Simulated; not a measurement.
# Formation energy and levels of the self-interstitial Cl_i (6-fold void) in YWClO4 (C2/m), part 2 of 2

Aim: at which Fermi levels does Cl_i (6-fold void) in YWClO4 (C2/m) change its charge? The model is a cell of 56 host atoms with 1 Cl put in.

Place-levels on PBEsol runs: charge-transition levels and formation energies with image-charge correction and potential alignment at the atomic sites; PAW set soft_1.

So far. Step 3 (Levels against the band edges, PBEsol): Under PBEsol the gap is 3.19 eV, (+1/0) 0.67, (0/−1) 0.92 eV.

## Step 3: Levels against the band edges, PBEsol (continued)

Chemical potentials of the elements' reference phases, run alike. Formation energies (elemental references), with the Fermi level at the valence top and at the conduction bottom (gap 3.19 eV):

| charge | at valence top (eV) | at conduction bottom (eV) | correction included (eV) |
| --- | --- | --- | --- |
| +1 | 0.39 | 3.59 | 0.41 |
| 0 | 1.06 | 1.06 | 0.00 |
| −1 | 1.98 | -1.21 | -0.07 |

(Fermi level (eV), lowest formation energy (eV)): (0.00, 0.39), (0.29, 0.68), (0.58, 0.97), (0.87, 1.06), (1.16, 0.82), (1.45, 0.53), (1.74, 0.24), (2.03, -0.05), (2.32, -0.34), (2.61, -0.63), (2.90, -0.92), (3.19, -1.21)

## Step 4: Effect of the sampling

The relaxations' own energies give the levels at their sampling, for comparison.

Contents of levels.relax_mesh.yaml:

```yaml
host:
  run: host.relax.run
  levels_from: { run: edges.relax.run }
states: [qm1.relax.run, q0_M1.relax.run, qp1.relax.run]
chemical_potentials:
  Cl:
    energy: -1060.712045
    dataset: "<sha256 of the dataset>"
```

Launch:

```sh
dft place-levels levels.relax_mesh.yaml -- --threads 4 --pin off --max-ram 7536MiB
```

Numbers of over 12 decimals in the logs are rounded to 6 here.

The log of the run:

```text
(+1/0) 0.694 eV above the valence edge, 2.501 eV under the conduction edge
(0/-1) 0.920 eV above the valence edge, 2.274 eV under the conduction edge
formation energy of charge +1: +0.384 eV with the Fermi level at the valence edge
formation energy of charge 0: +1.077 eV with the Fermi level at the valence edge
formation energy of charge -1: +1.998 eV with the Fermi level at the valence edge
  edges by pbesol of host.levels_from (edges.relax.run), its mesh sampled to repeats of 27.28 Å (the valence edge +0.091 eV and the conduction edge -0.299 eV from those of the host's own run), gap 3.195 eV; the host is sampled to repeats of 9.95 Å
[... the lines on each state left out ...]
```

Elapsed: 0.15 s, on 4 threads of Arm Neoverse V1, shared host.

Levels between neighbouring charges, in eV above the valence top:

|  | gap (eV) | (+1/0) | (0/−1) |
| --- | --- | --- | --- |
| one point at (¼, ¼, ¼) | 3.19 | 0.69 | 0.92 |
| a 2×2×2 shifted mesh | 3.19 | 0.67 | 0.92 |

Going from one point at (¼, ¼, ¼) to a 2×2×2 shifted mesh moves the levels that carry no band-filling term by up to 0.02 eV and formation energies against the elements by up to 0.01 eV.

## Step 5: place-levels, r2SCAN

r2SCAN on the same structure is run to see how far the result rests on the functional, though not on the errors that semilocal functionals share; the sampling changes too, to one point at (¼, ¼, ¼), so differences hold both changes.

Contents of qm1.r2scan/input.yaml:

```yaml
crystal:
  checkpoint: "../qm1.relax.run"
  host: checkpoint
total_charge: -1
basis:
  ecutwfc: 500
  xc_grid: 2
hamiltonian:
  xc: r2scan
  pseudopotentials: { kind: paw, paw: { folder: soft_1 } }
kpoints:
  mp_grid: { grid: [1, 1, 1], shift: [0.25, 0.25, 0.25] }
scf:
  occupations: { method: fermi_dirac, width: 0.01 }
  max_iter: 80
output:
  forces: true
  eigenvalues: true
  charged_corrections:
    epsilon: [[3.76, 0.0, 0.07], [0.0, 3.38, 0.0], [0.07, 0.0, 3.7]]
    static_epsilon: [[9.63, 0.0, -0.08], [0.0, 8.78, 0.0], [-0.08, 0.0, 8.85]]
    defect_position: [0.383192, 0.61277, 0.876004]
  eigenstates: { localisation: true }
  populations: true
  band_densities: [{ bands: [v1, v1] }, { bands: [c1, c1] }]
  write_density: true
  write_potential: true
  volumetric_format: npy
checkpoint:
  write: "../qm1.r2scan.run"
  compress: false
  write_wavefunctions: false
  write_every: 100000
```

The job ended after 47 s (4 threads; peak memory 2.4 GiB; 3 min of CPU time).

Contents of levels.r2scan.yaml:

```yaml
host:
  run: host.r2scan.run
  levels_from: { run: edges.r2scan.run }
states: [qm1.r2scan.run, q0_M1.r2scan.run, qp1.r2scan.run]
geometry_from:
  qm1.r2scan.run: qm1.relax.run
  q0_M1.r2scan.run: q0_M1.relax.run
  qp1.r2scan.run: qp1.relax.run
  host.r2scan.run: host.relax.run
chemical_potentials:
  Cl:
    energy: -1083.515636
    dataset: "<sha256 of the dataset>"
```

Launch:

```sh
dft place-levels levels.r2scan.yaml -- --threads 4 --pin off --max-ram 7536MiB
```

The log of the run:

```text
(+1/0) 0.672 eV above the valence edge, 2.984 eV under the conduction edge
(0/-1) 1.094 eV above the valence edge, 2.562 eV under the conduction edge
formation energy of charge +1: +0.487 eV with the Fermi level at the valence edge
formation energy of charge 0: +1.159 eV with the Fermi level at the valence edge
formation energy of charge -1: +2.254 eV with the Fermi level at the valence edge
  edges by r2scan of host.levels_from (edges.r2scan.run), its mesh sampled to repeats of 27.28 Å (the valence edge +0.090 eV and the conduction edge -0.291 eV from those of the host's own run), gap 3.656 eV; the host is sampled to repeats of 9.95 Å
[... the lines on each state left out ...]
```

It took 0.23 s on 4 threads.

Under r2SCAN the gap is 3.66 eV, (+1/0) 0.67, (0/−1) 1.09 eV.

## Step 6: Cost and result

Levels between neighbouring charges, in eV above each run's own valence top:

|  | gap (eV) | (+1/0) | (0/−1) | CPU time a state at this stage (restarts are quicker than cold starts) |
| --- | --- | --- | --- | --- |
| PBEsol, 2×2×2 shifted mesh | 3.19 | 0.67 | 0.92 | 7.9 min |
| r2SCAN on PBEsol structures, (¼, ¼, ¼) | 3.66 | 0.67 | 1.09 | 5.1 min |

## Step 7: Results

- gap of the host: 3.19 eV (PBEsol)
- level (plus 1/0): 0.67 eV above the valence top
- level (0/minus 1): 0.92 eV above the valence top
- lowest of the charges placed, just above the valence top (0.02 eV): +1
- lowest of the charges placed, just below the conduction bottom (0.02 eV): −1
- lowest formation energy at mid-gap of the charges run, elemental references: 0.39 eV

**Reading.** Of the charges placed (−1, 0 and +1), the lowest changes at 0.67 eV (+1/0) and 0.92 eV (0/−1) above the valence top, in a gap of 3.19 eV. Charges above +1 and below −1 were not placed, so these runs say nothing of levels that involve them. States placed: +1 at 0 μB; 0 at 1 μB; −1 at 0 μB. Other spin states or structures, where not listed, weren't placed. At charge +1 the atom put in ends up to 1.5 Å from its starting place, so the name tells the start alone and the levels can join different sites. Going from one point at (¼, ¼, ¼) to a 2×2×2 shifted mesh moves the levels that carry no band-filling term by up to 0.02 eV and formation energies against the elements by up to 0.01 eV. The program doubts the alignment of potentials for at least one state, a sign that the cell is small. Limits: PBEsol makes the gap too small and tends to spread out bound carriers; where a gas molecule sets a chemical potential or the host's formation energy, its binding is uncorrected; spin–orbit coupling, which can matter with heavy atoms, is left out.

[Logs are printed without paths, hosts, clocks, repeated set-up lines and the standing remarks that a program may print on its own settings, such as how far it seeks lower states.]

[Hosts, paths, dates, database ids (printed as entryN), source tags and the programs' standing remarks are cut or masked in the printed files.]

[Where a table of states has a column of steps, it counts the stored structures, which are thinned; the runs took as many ionic steps or more.]

[A defect's name tells the site on which it was built; relaxed atoms can leave that site.]

[For some hosts the program warned that the k-mesh of the response run may be too coarse for force constants and the static dielectric constant; such warnings are not shown here.]
